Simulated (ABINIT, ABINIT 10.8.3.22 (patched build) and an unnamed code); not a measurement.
# LiF (P6_3mc): Bethe-Salpeter spectra with ABINIT

Aim: follow the lowest exciton of LiF (P6_3mc) as the mesh is refined.

Main program and level: ABINIT 10.8.3.22 (patched build) and the unnamed code; LDA and many-body steps on it, plane waves.

Report form: the programs' logs are mostly left out.

### 1. The structure

Symmetry: P6_3mc, No. 186, hexagonal system. The conventional cell has a = 3.061 Å, b = 3.061 Å, c = 4.807 Å, α = 90.00°, β = 90.00°, γ = 120.00°. Nearest to Li lie 4 F at 1.85 to 1.86 Å. Nearest to F lie 4 Li at 1.85 to 1.86 Å. Farther neighbours and most contacts between anions are not listed.

The cell and positions are those that the Materials Project relaxed with its own functionals (PBE, PBE+U or r2SCAN), kept fixed. This is not the form that LiF usually takes at ambient conditions.

### 2. Empty states on the mesh, 3×3×2 mesh, 33 bands

This step: ABINIT 10.8.3.22 (patched build); DFT, LDA, plane waves, norm-conserving pseudopotentials.

The sums over transitions need many empty states on a uniform mesh; this step solves for them.

The input, run.abi:

```
acell 3*1.0 Angstrom
rprim 
  3.060939817494 -0.000000000024 0.000000000000
  -1.530469908727 2.650851641417 0.000000000000
  0.000000000000 0.000000000000 4.807324570000
ntypat 2
znucl 3 9
natom 4
typat 1 1 2 2
xred 
  0.333333333333 0.666666666667 0.381154260000
  0.666666666667 0.333333333333 0.881154260000
  0.333333333333 0.666666666667 0.993843740000
  0.666666666667 0.333333333333 0.493843740000
pp_dirpath "pseudos"
pseudos "Li.upf, F.upf"
ecut 36
ngkpt 3 3 2
nshiftk 1
shiftk 0 0 0
kptopt 1
chksymbreak 0
iscf -2
irdden 1
istwfk *1
nband 33
nbdbuf 4
tolwfr 1e-09
nstep 60
prtvol 0
indata_prefix "in"
outdata_prefix "out"
tmpdata_prefix "tmp"
```

The run is started by

```console
$ abinit run.abi > log
```

On 1 MPI rank of Arm Neoverse V1, shared host.

This step gave:

| Item | Value |
| --- | --- |
| gap | 7.629 eV |
| k of the valence top | 0, 0, 0 |
| k of the conduction bottom | 0, 0, 0 |
| least direct gap | 7.629 eV |
| k points computed | 6 |
| lowest point of the top converged band, above the valence top | 32.48 eV |

On this mesh the gap is 7.629 eV.

The density comes from a self-consistent run that is not shown.

### 3. Screening, 3×3×2 mesh, 29 bands, screening to 98 eV

The RPA dielectric matrix is built and inverted for each q.

This step: RPA screening on LDA, plane waves, norm-conserving pseudopotentials.

Edit run.abi of step 2 so:

```diff
@@ -22,10 +22,11 @@
 chksymbreak 0
-iscf -2
-irdden 1
 istwfk *1
-nband 33
-nbdbuf 4
-tolwfr 1e-09
-nstep 60
-prtvol 0
+occopt 1
+irdwfk 1
+optdriver 3
+nband 29
+ecuteps 3.6
+inclvkb 2
+awtr 1
+symchi 1
 indata_prefix "in"
```

The run is started by

```console
$ abinit run.abi > log
```

Numbers from this step:

- ε∞ with local fields, on this mesh, along the program's q direction: 1.845
- the same without local fields: 1.911
- plasma frequency: 26.59 eV
- plane waves in the screening matrix: 97

Local fields lower ε∞ by 3 %. On a Γ-centred mesh this coarse the value itself is usually too large, while a short band sum pulls it down.

### 4. Self-energy, 3×3×2 mesh, 29 bands, screening to 98 eV

The self-energy is evaluated for the states that the input lists, and the levels follow from it, in one-shot runs by the linearised quasiparticle equation.

This step: G0W0 on LDA, plane waves, norm-conserving pseudopotentials.

Edit run.abi of step 3 so:

```diff
@@ -25,8 +25,15 @@
 irdwfk 1
-optdriver 3
+optdriver 4
 nband 29
+gwcalctyp 0
+ecutsigx 36
+symsigma 1
+nkptgw 1
+kptgw 
+  0.0000000000 0.0000000000 0.0000000000
+bdgw 
+  8 12
 ecuteps 3.6
-inclvkb 2
-awtr 1
-symchi 1
+irdscr 1
+ppmodel 1
 indata_prefix "in"
```

The run is started by

```console
$ abinit run.abi > log
```

Numbers from this step:

| Item | Value |
| --- | --- |
| G0W0 gap on the points computed | 12.32 eV |
| starting gap on the mesh | 7.629 eV |
| k of the valence top | 0, 0, 0 |
| k of the conduction bottom | 0, 0, 0 |
| least direct G0W0 gap on the computed points | 12.32 eV |

The gap on the mesh goes from 7.63 eV to 12.32 eV, a correction of +4.70 eV.

The gap opens by 4.695 eV; the next steps shift the empty bands rigidly by 4.695 eV.

### 5. Excitons

Light makes an electron and a hole together. The Bethe-Salpeter equation adds their screened attraction and their exchange, in a window of bands around the gap.

This step: Bethe-Salpeter equation on LDA with a scissors shift, plane waves, norm-conserving pseudopotentials.

Edit run.abi of step 4 so:

```diff
@@ -25,15 +25,17 @@
 irdwfk 1
-optdriver 4
-nband 29
-gwcalctyp 0
-ecutsigx 36
-symsigma 1
-nkptgw 1
-kptgw 
-  0.0000000000 0.0000000000 0.0000000000
-bdgw 
-  8 12
+optdriver 99
+bs_calctype 1
+mbpt_sciss 4.695 eV
+bs_loband 5
+nband 12
+bs_exchange_term 1
+bs_coulomb_term 11
+bs_coupling 0
+bs_algorithm 1
+bs_freq_mesh 0 18 0.1 eV
+zcut 0.15 eV
 ecuteps 3.6
+ecutwfn 18
+inclvkb 2
 irdscr 1
-ppmodel 1
 indata_prefix "in"
```

The run is started by

```console
$ abinit run.abi > log
```

This step gave:

* direct gap of the transition levels: 12.32 eV
* transitions in the window: 216
* first strong exciton (over a fiftieth of the strongest listed): 9.798 eV
* lowest state: 9.798 eV
* binding of the lowest state below the direct gap: 2.526 eV
* Coulomb term of one mesh cell: 2.494 eV

The binding is 1.0 times the screened Coulomb term of one mesh cell (2.49 eV), so it is not shown settled.

The lowest state lies at 9.798 eV, 2.526 eV under the direct gap.

Lines within 3 meV are set at the lowest of them, and the highest group, which the list may cut short, is left out. Exciton lines, with heights relative to the strongest:

```csv
position (eV),lines merged,"oscillator strength, relative"
9.798,1,46
9.919,2,100
10.181,2,0.0
11.742,3,81
11.758,1,48
11.772,2,0.0
11.890,2,0.0
11.895,2,1.0
```

The ε₂ has structure finer than the step of the table below, so its rows give means over 0.5 eV, whole bins alone (the curve runs from 0 to 18 eV). Peaks (eV: height): BSE 9.90: 4.15, 11.80: 3.84, 12.50: 1.83, 13.30: 1.82, 15.90: 0.807; no electron-hole interaction 12.40: 1.15, 14.80: 1.87, 15.70: 5.74; Kohn-Sham, no shift 7.80: 1.16, 10.10: 1.90, 11.10: 5.81, 13.60: 1.62.

Mean over the three Cartesian directions of q; broadening 0.15 eV; transition window only. Limits: finite bands, cutoff and mesh; coarse k mesh; exciton not shown settled in the k mesh. ε₂ against photon energy; means over each step:

| photon energy (eV) | BSE | no electron-hole interaction | Kohn-Sham, no shift |
| --- | --- | --- | --- |
| 0.5 | 4.5e-4 | 1.9e-4 | 5.9e-4 |
| 1.0 | 9.0e-4 | 3.8e-4 | 0.00121 |
| 1.5 | 0.00140 | 5.8e-4 | 0.00186 |
| 2.0 | 0.00191 | 7.8e-4 | 0.00256 |
| 2.5 | 0.00250 | 0.00101 | 0.00339 |
| 3.0 | 0.00315 | 0.00122 | 0.00432 |
| 3.5 | 0.00391 | 0.00148 | 0.00547 |
| 4.0 | 0.00477 | 0.00176 | 0.00690 |
| 4.5 | 0.00588 | 0.00206 | 0.00879 |
| 5.0 | 0.00724 | 0.00240 | 0.0114 |
| 5.5 | 0.00896 | 0.00279 | 0.0153 |
| 6.0 | 0.0113 | 0.00327 | 0.0221 |
| 6.5 | 0.0145 | 0.00378 | 0.0364 |
| 7.0 | 0.0193 | 0.00441 | 0.0875 |
| 7.5 | 0.0269 | 0.00517 | 0.598 |
| 8.0 | 0.0407 | 0.00612 | 0.544 |
| 8.5 | 0.0705 | 0.00732 | 0.125 |
| 9.0 | 0.165 | 0.00893 | 0.167 |
| 9.5 | 0.993 | 0.0111 | 0.775 |
| 10.0 | 2.55 | 0.0144 | 1.42 |
| 10.5 | 0.400 | 0.0197 | 1.48 |
| 11.0 | 0.300 | 0.0299 | 4.00 |
| 11.5 | 1.68 | 0.0581 | 1.08 |
| 12.0 | 1.85 | 0.267 | 0.520 |
| 12.5 | 1.30 | 0.833 | 0.389 |
| 13.0 | 1.14 | 0.171 | 0.409 |
| 13.5 | 1.20 | 0.129 | 1.03 |
| 14.0 | 0.387 | 0.420 | 1.11 |
| 14.5 | 0.396 | 1.26 | 0.373 |
| 15.0 | 0.268 | 1.32 | 0.0926 |
| 15.5 | 0.469 | 3.06 | 0.0414 |
| 16.0 | 0.647 | 2.53 | 0.0260 |
| 16.5 | 0.289 | 0.561 | 0.0184 |
| 17.0 | 0.119 | 0.483 | 0.0140 |
| 17.5 | 0.0346 | 0.359 | 0.0110 |

### 6. Triplet (no exchange term)

Edit run.abi of step 5 so:

```diff
@@ -30,3 +30,3 @@
 nband 12
-bs_exchange_term 1
+bs_exchange_term 0
 bs_coulomb_term 11
@@ -34,3 +34,3 @@
 bs_algorithm 1
-bs_freq_mesh 0 18 0.1 eV
+bs_freq_mesh 0 16 0.1 eV
 zcut 0.15 eV
```

The run is started by

```console
$ abinit run.abi > log
```

The lowest triplet lies at 9.740 eV; without spin-orbit coupling triplets are dark, so no spectrum is read.

### 7. Beyond Tamm-Dancoff

Edit run.abi of step 6 so:

```diff
@@ -30,5 +30,5 @@
 nband 12
-bs_exchange_term 0
+bs_exchange_term 1
 bs_coulomb_term 11
-bs_coupling 0
+bs_coupling 1
 bs_algorithm 1
```

The run is started by

```console
$ abinit run.abi > log
```

This step gave:

```
direct gap of the transition levels              : 12.32 eV
transitions in the window                        : 216
lowest state                                     : 9.8 eV
binding of the lowest state below the direct gap : 2.524 eV
Coulomb term of one mesh cell                    : 2.494 eV
```

The binding is 1.0 times the screened Coulomb term of one mesh cell (2.49 eV), so it is not shown settled.

The lowest state lies at 9.800 eV, 2.524 eV under the direct gap.

### 8. RPA with local fields (no direct term)

Edit run.abi of step 7 so:

```diff
@@ -31,6 +31,6 @@
 bs_exchange_term 1
-bs_coulomb_term 11
-bs_coupling 1
-bs_algorithm 1
-bs_freq_mesh 0 16 0.1 eV
+bs_coulomb_term 0
+bs_coupling 0
+bs_algorithm 2
+bs_freq_mesh 0 18 0.1 eV
 zcut 0.15 eV
@@ -40,2 +40,4 @@
 irdscr 1
+bs_haydock_niter 300
+bs_haydock_tol -0.02 0
 indata_prefix "in"
```

The run is started by

```console
$ abinit run.abi > log
```

This step gave:

```
direct gap of the transition levels : 12.32 eV
transitions in the window           : 216
```

The ε₂ has structure finer than the step of the table below, so its rows give means over 0.5 eV, whole bins alone (the curve runs from 0 to 18 eV). Peaks (eV: height): BSE 12.50: 1.11, 14.80: 1.75, 15.80: 6.46; no electron-hole interaction 12.40: 1.15, 14.80: 1.87, 15.70: 5.74; Kohn-Sham, no shift 7.80: 1.16, 10.10: 1.90, 11.10: 5.81, 13.60: 1.62.

Mean over the three Cartesian directions of q; broadening 0.15 eV; transition window only. Limits: finite bands, cutoff and mesh; coarse k mesh. The ε₂ by photon energy; means over each step:

| photon energy (eV) | BSE | no electron-hole interaction | Kohn-Sham, no shift |
| --- | --- | --- | --- |
| 0.5 | 1.8e-4 | 1.9e-4 | 5.9e-4 |
| 1.0 | 3.6e-4 | 3.8e-4 | 0.00121 |
| 1.5 | 5.6e-4 | 5.8e-4 | 0.00186 |
| 2.0 | 7.6e-4 | 7.8e-4 | 0.00256 |
| 2.5 | 9.7e-4 | 0.00101 | 0.00339 |
| 3.0 | 0.00119 | 0.00122 | 0.00432 |
| 3.5 | 0.00142 | 0.00148 | 0.00547 |
| 4.0 | 0.00171 | 0.00176 | 0.00690 |
| 4.5 | 0.00199 | 0.00206 | 0.00879 |
| 5.0 | 0.00233 | 0.00240 | 0.0114 |
| 5.5 | 0.00271 | 0.00279 | 0.0153 |
| 6.0 | 0.00313 | 0.00327 | 0.0221 |
| 6.5 | 0.00364 | 0.00378 | 0.0364 |
| 7.0 | 0.00425 | 0.00441 | 0.0875 |
| 7.5 | 0.00497 | 0.00517 | 0.598 |
| 8.0 | 0.00589 | 0.00612 | 0.544 |
| 8.5 | 0.00703 | 0.00732 | 0.125 |
| 9.0 | 0.00855 | 0.00893 | 0.167 |
| 9.5 | 0.0106 | 0.0111 | 0.775 |
| 10.0 | 0.0136 | 0.0144 | 1.42 |
| 10.5 | 0.0185 | 0.0197 | 1.48 |
| 11.0 | 0.0279 | 0.0299 | 4.00 |
| 11.5 | 0.0533 | 0.0581 | 1.08 |
| 12.0 | 0.235 | 0.267 | 0.520 |
| 12.5 | 0.786 | 0.833 | 0.389 |
| 13.0 | 0.165 | 0.171 | 0.409 |
| 13.5 | 0.116 | 0.129 | 1.03 |
| 14.0 | 0.338 | 0.420 | 1.11 |
| 14.5 | 1.05 | 1.26 | 0.373 |
| 15.0 | 1.19 | 1.32 | 0.0926 |
| 15.5 | 2.47 | 3.06 | 0.0414 |
| 16.0 | 3.30 | 2.53 | 0.0260 |
| 16.5 | 0.681 | 0.561 | 0.0184 |
| 17.0 | 0.532 | 0.483 | 0.0140 |
| 17.5 | 0.358 | 0.359 | 0.0110 |

### 9. Dielectric constant by perturbation theory

This step: unnamed code; DFT, LDA, linear response to an electric field, plane waves, PAW.

ε∞ sets how strongly the crystal screens. Perturbation theory gives it with local fields and without a sum over empty bands.

The input, input.yaml:

```yaml
crystal:
  lattice:
    - [3.0609398175, 0.0, 0.0]
    - [-1.5304699087, 2.6508516414, 0.0]
    - [0.0, 0.0, 4.80732457]
  atoms:
    - { symbol: Li, position: [0.3333333333, 0.6666666667, 0.38115426] }
    - { symbol: Li, position: [0.6666666667, 0.3333333333, 0.88115426] }
    - { symbol: F, position: [0.3333333333, 0.6666666667, 0.99384374] }
    - { symbol: F, position: [0.6666666667, 0.3333333333, 0.49384374] }
kpoints:
  mp_grid: { grid: [9, 9, 4] }
hamiltonian:
  xc: lda
scf:
  occupations: { method: fixed }
dielectric: {}
```

The run is started by

```console
$ dft run input.yaml --threads 1 --pin off --max-ram 1382MiB --backend cpu --events-out ev --progress --plain --runs-dir out
```

It took 21 s on 1 thread; peak memory 0.4 GiB.

The field response gives a mean ε∞ of 1.92, which the model screening below takes as its input.

### 10. Model screening

This step: ABINIT 10.8.3.22 (patched build); Bethe-Salpeter equation on LDA with a scissors shift, plane waves, norm-conserving pseudopotentials.

Edit run.abi of step 8 so:

```diff
@@ -31,3 +31,3 @@
 bs_exchange_term 1
-bs_coulomb_term 0
+bs_coulomb_term 21
 bs_coupling 0
@@ -39,3 +39,4 @@
 inclvkb 2
-irdscr 1
+mdf_epsinf 1.92
+irdden 1
 bs_haydock_niter 300
```

The run is started by

```console
$ abinit run.abi > log
```

Hardware: 1 MPI rank.

This step gave:

```
direct gap of the transition levels : 12.32 eV
transitions in the window           : 216
Coulomb term of one mesh cell       : 2.395 eV
```

The ε₂ has structure finer than the step of the table below, so its rows give means over 0.5 eV, whole bins alone (the curve runs from 0 to 18 eV). Peaks (eV: height): BSE 10.00: 3.89, 11.90: 3.96, 12.60: 1.83, 13.40: 1.89, 16.00: 0.853; no electron-hole interaction 12.40: 1.15, 14.80: 1.87, 15.70: 5.74; Kohn-Sham, no shift 7.80: 1.16, 10.10: 1.90, 11.10: 5.81, 13.60: 1.62.

Mean over the three Cartesian directions of q; broadening 0.15 eV; transition window only. Limits: finite bands, cutoff and mesh; coarse k mesh; exciton not shown settled in the k mesh. The ε₂ by photon energy; means over each step:

```csv
photon energy (eV),BSE,no electron-hole interaction,"Kohn-Sham, no shift"
0.5,4.2e-4,1.9e-4,5.9e-4
1.0,8.9e-4,3.8e-4,0.00121
1.5,0.00133,5.8e-4,0.00186
2.0,0.00183,7.8e-4,0.00256
2.5,0.00238,0.00101,0.00339
3.0,0.00301,0.00122,0.00432
3.5,0.00371,0.00148,0.00547
4.0,0.00456,0.00176,0.00690
4.5,0.00555,0.00206,0.00879
5.0,0.00680,0.00240,0.0114
5.5,0.00839,0.00279,0.0153
6.0,0.0105,0.00327,0.0221
6.5,0.0134,0.00378,0.0364
7.0,0.0176,0.00441,0.0875
7.5,0.0242,0.00517,0.598
8.0,0.0355,0.00612,0.544
8.5,0.0588,0.00732,0.125
9.0,0.124,0.00893,0.167
9.5,0.540,0.0111,0.775
10.0,2.64,0.0144,1.42
10.5,0.566,0.0197,1.48
11.0,0.270,0.0299,4.00
11.5,1.04,0.0581,1.08
12.0,2.43,0.267,0.520
12.5,1.36,0.833,0.389
13.0,0.960,0.171,0.409
13.5,1.43,0.129,1.03
14.0,0.440,0.420,1.11
14.5,0.426,1.26,0.373
15.0,0.271,1.32,0.0926
15.5,0.421,3.06,0.0414
16.0,0.715,2.53,0.0260
16.5,0.365,0.561,0.0184
17.0,0.168,0.483,0.0140
17.5,0.0422,0.359,0.0110
```

### 11. Empty states on the mesh, 3×3×4 mesh, 26 bands

This step: DFT, LDA, plane waves, norm-conserving pseudopotentials.

The input, run.abi:

```
acell 3*1.0 Angstrom
rprim 
  3.060939817494 -0.000000000024 0.000000000000
  -1.530469908727 2.650851641417 0.000000000000
  0.000000000000 0.000000000000 4.807324570000
ntypat 2
znucl 3 9
natom 4
typat 1 1 2 2
xred 
  0.333333333333 0.666666666667 0.381154260000
  0.666666666667 0.333333333333 0.881154260000
  0.333333333333 0.666666666667 0.993843740000
  0.666666666667 0.333333333333 0.493843740000
pp_dirpath "pseudos"
pseudos "Li.upf, F.upf"
ecut 36
ngkpt 3 3 4
nshiftk 1
shiftk 0.11 0.21 0.31
kptopt 3
chksymbreak 0
iscf -2
irdden 1
istwfk *1
nband 26
nbdbuf 4
tolwfr 1e-09
nstep 60
prtvol 0
indata_prefix "in"
outdata_prefix "out"
tmpdata_prefix "tmp"
```

The run is started by

```console
$ abinit run.abi > log
```

Numbers from this step:

```
gap                                                           : 7.936 eV
k of the valence top                                          : 0.0367, 0.07, 0.0775
k of the conduction bottom                                    : 0.0367, 0.07, 0.0775
least direct gap                                              : 7.936 eV
k points computed                                             : 36
lowest point of the top converged band, above the valence top : 26.57 eV
```

On this mesh the gap is 7.936 eV.

### 12. Denser, shifted k mesh (3×3×4)

This step: Bethe-Salpeter equation on LDA with a scissors shift, plane waves, norm-conserving pseudopotentials.

Edit run.abi of step 11 so:

```diff
@@ -22,10 +22,23 @@
 chksymbreak 0
-iscf -2
+istwfk *1
+occopt 1
+irdwfk 1
+optdriver 99
+bs_calctype 1
+mbpt_sciss 4.695 eV
+bs_loband 5
+nband 12
+bs_exchange_term 1
+bs_coulomb_term 21
+bs_coupling 0
+bs_algorithm 2
+bs_freq_mesh 0 19 0.1 eV
+zcut 0.15 eV
+ecuteps 3
+ecutwfn 18
+inclvkb 2
+mdf_epsinf 1.92
 irdden 1
-istwfk *1
-nband 26
-nbdbuf 4
-tolwfr 1e-09
-nstep 60
-prtvol 0
+bs_haydock_niter 300
+bs_haydock_tol -0.02 0
 indata_prefix "in"
```

The run is started by

```console
$ abinit run.abi > log
```

This step gave:

- direct gap of the transition levels: 12.63 eV
- transitions in the window: 432
- Coulomb term of one mesh cell: 1.901 eV

[end of part 1 of 2]

[Paths, hosts, dates, memory and timing lines, banners, echoed tables and standing remarks are left out of the program output.]

[Logs are printed without paths, hosts, clocks, repeated set-up lines and the standing remarks that a program may print on its own settings, such as how far it seeks lower states.]

[Runs of the session that timed out or met a known fault of the program may be left out.]

[Hosts, paths, dates, database ids (printed as entryN), source tags and the programs' standing remarks are cut or masked in the printed files.]

[G0W0 gaps are taken among the corrected bands and points alone; a level outside them can change the order at an edge.]

[Where the unnamed code stands beside ABINIT at settings called matched, ABINIT's density can come from a denser mesh and the files from another edition; pairs whose starting gaps differed by over 0.03 eV were left out, so agreement reads better than it is.]
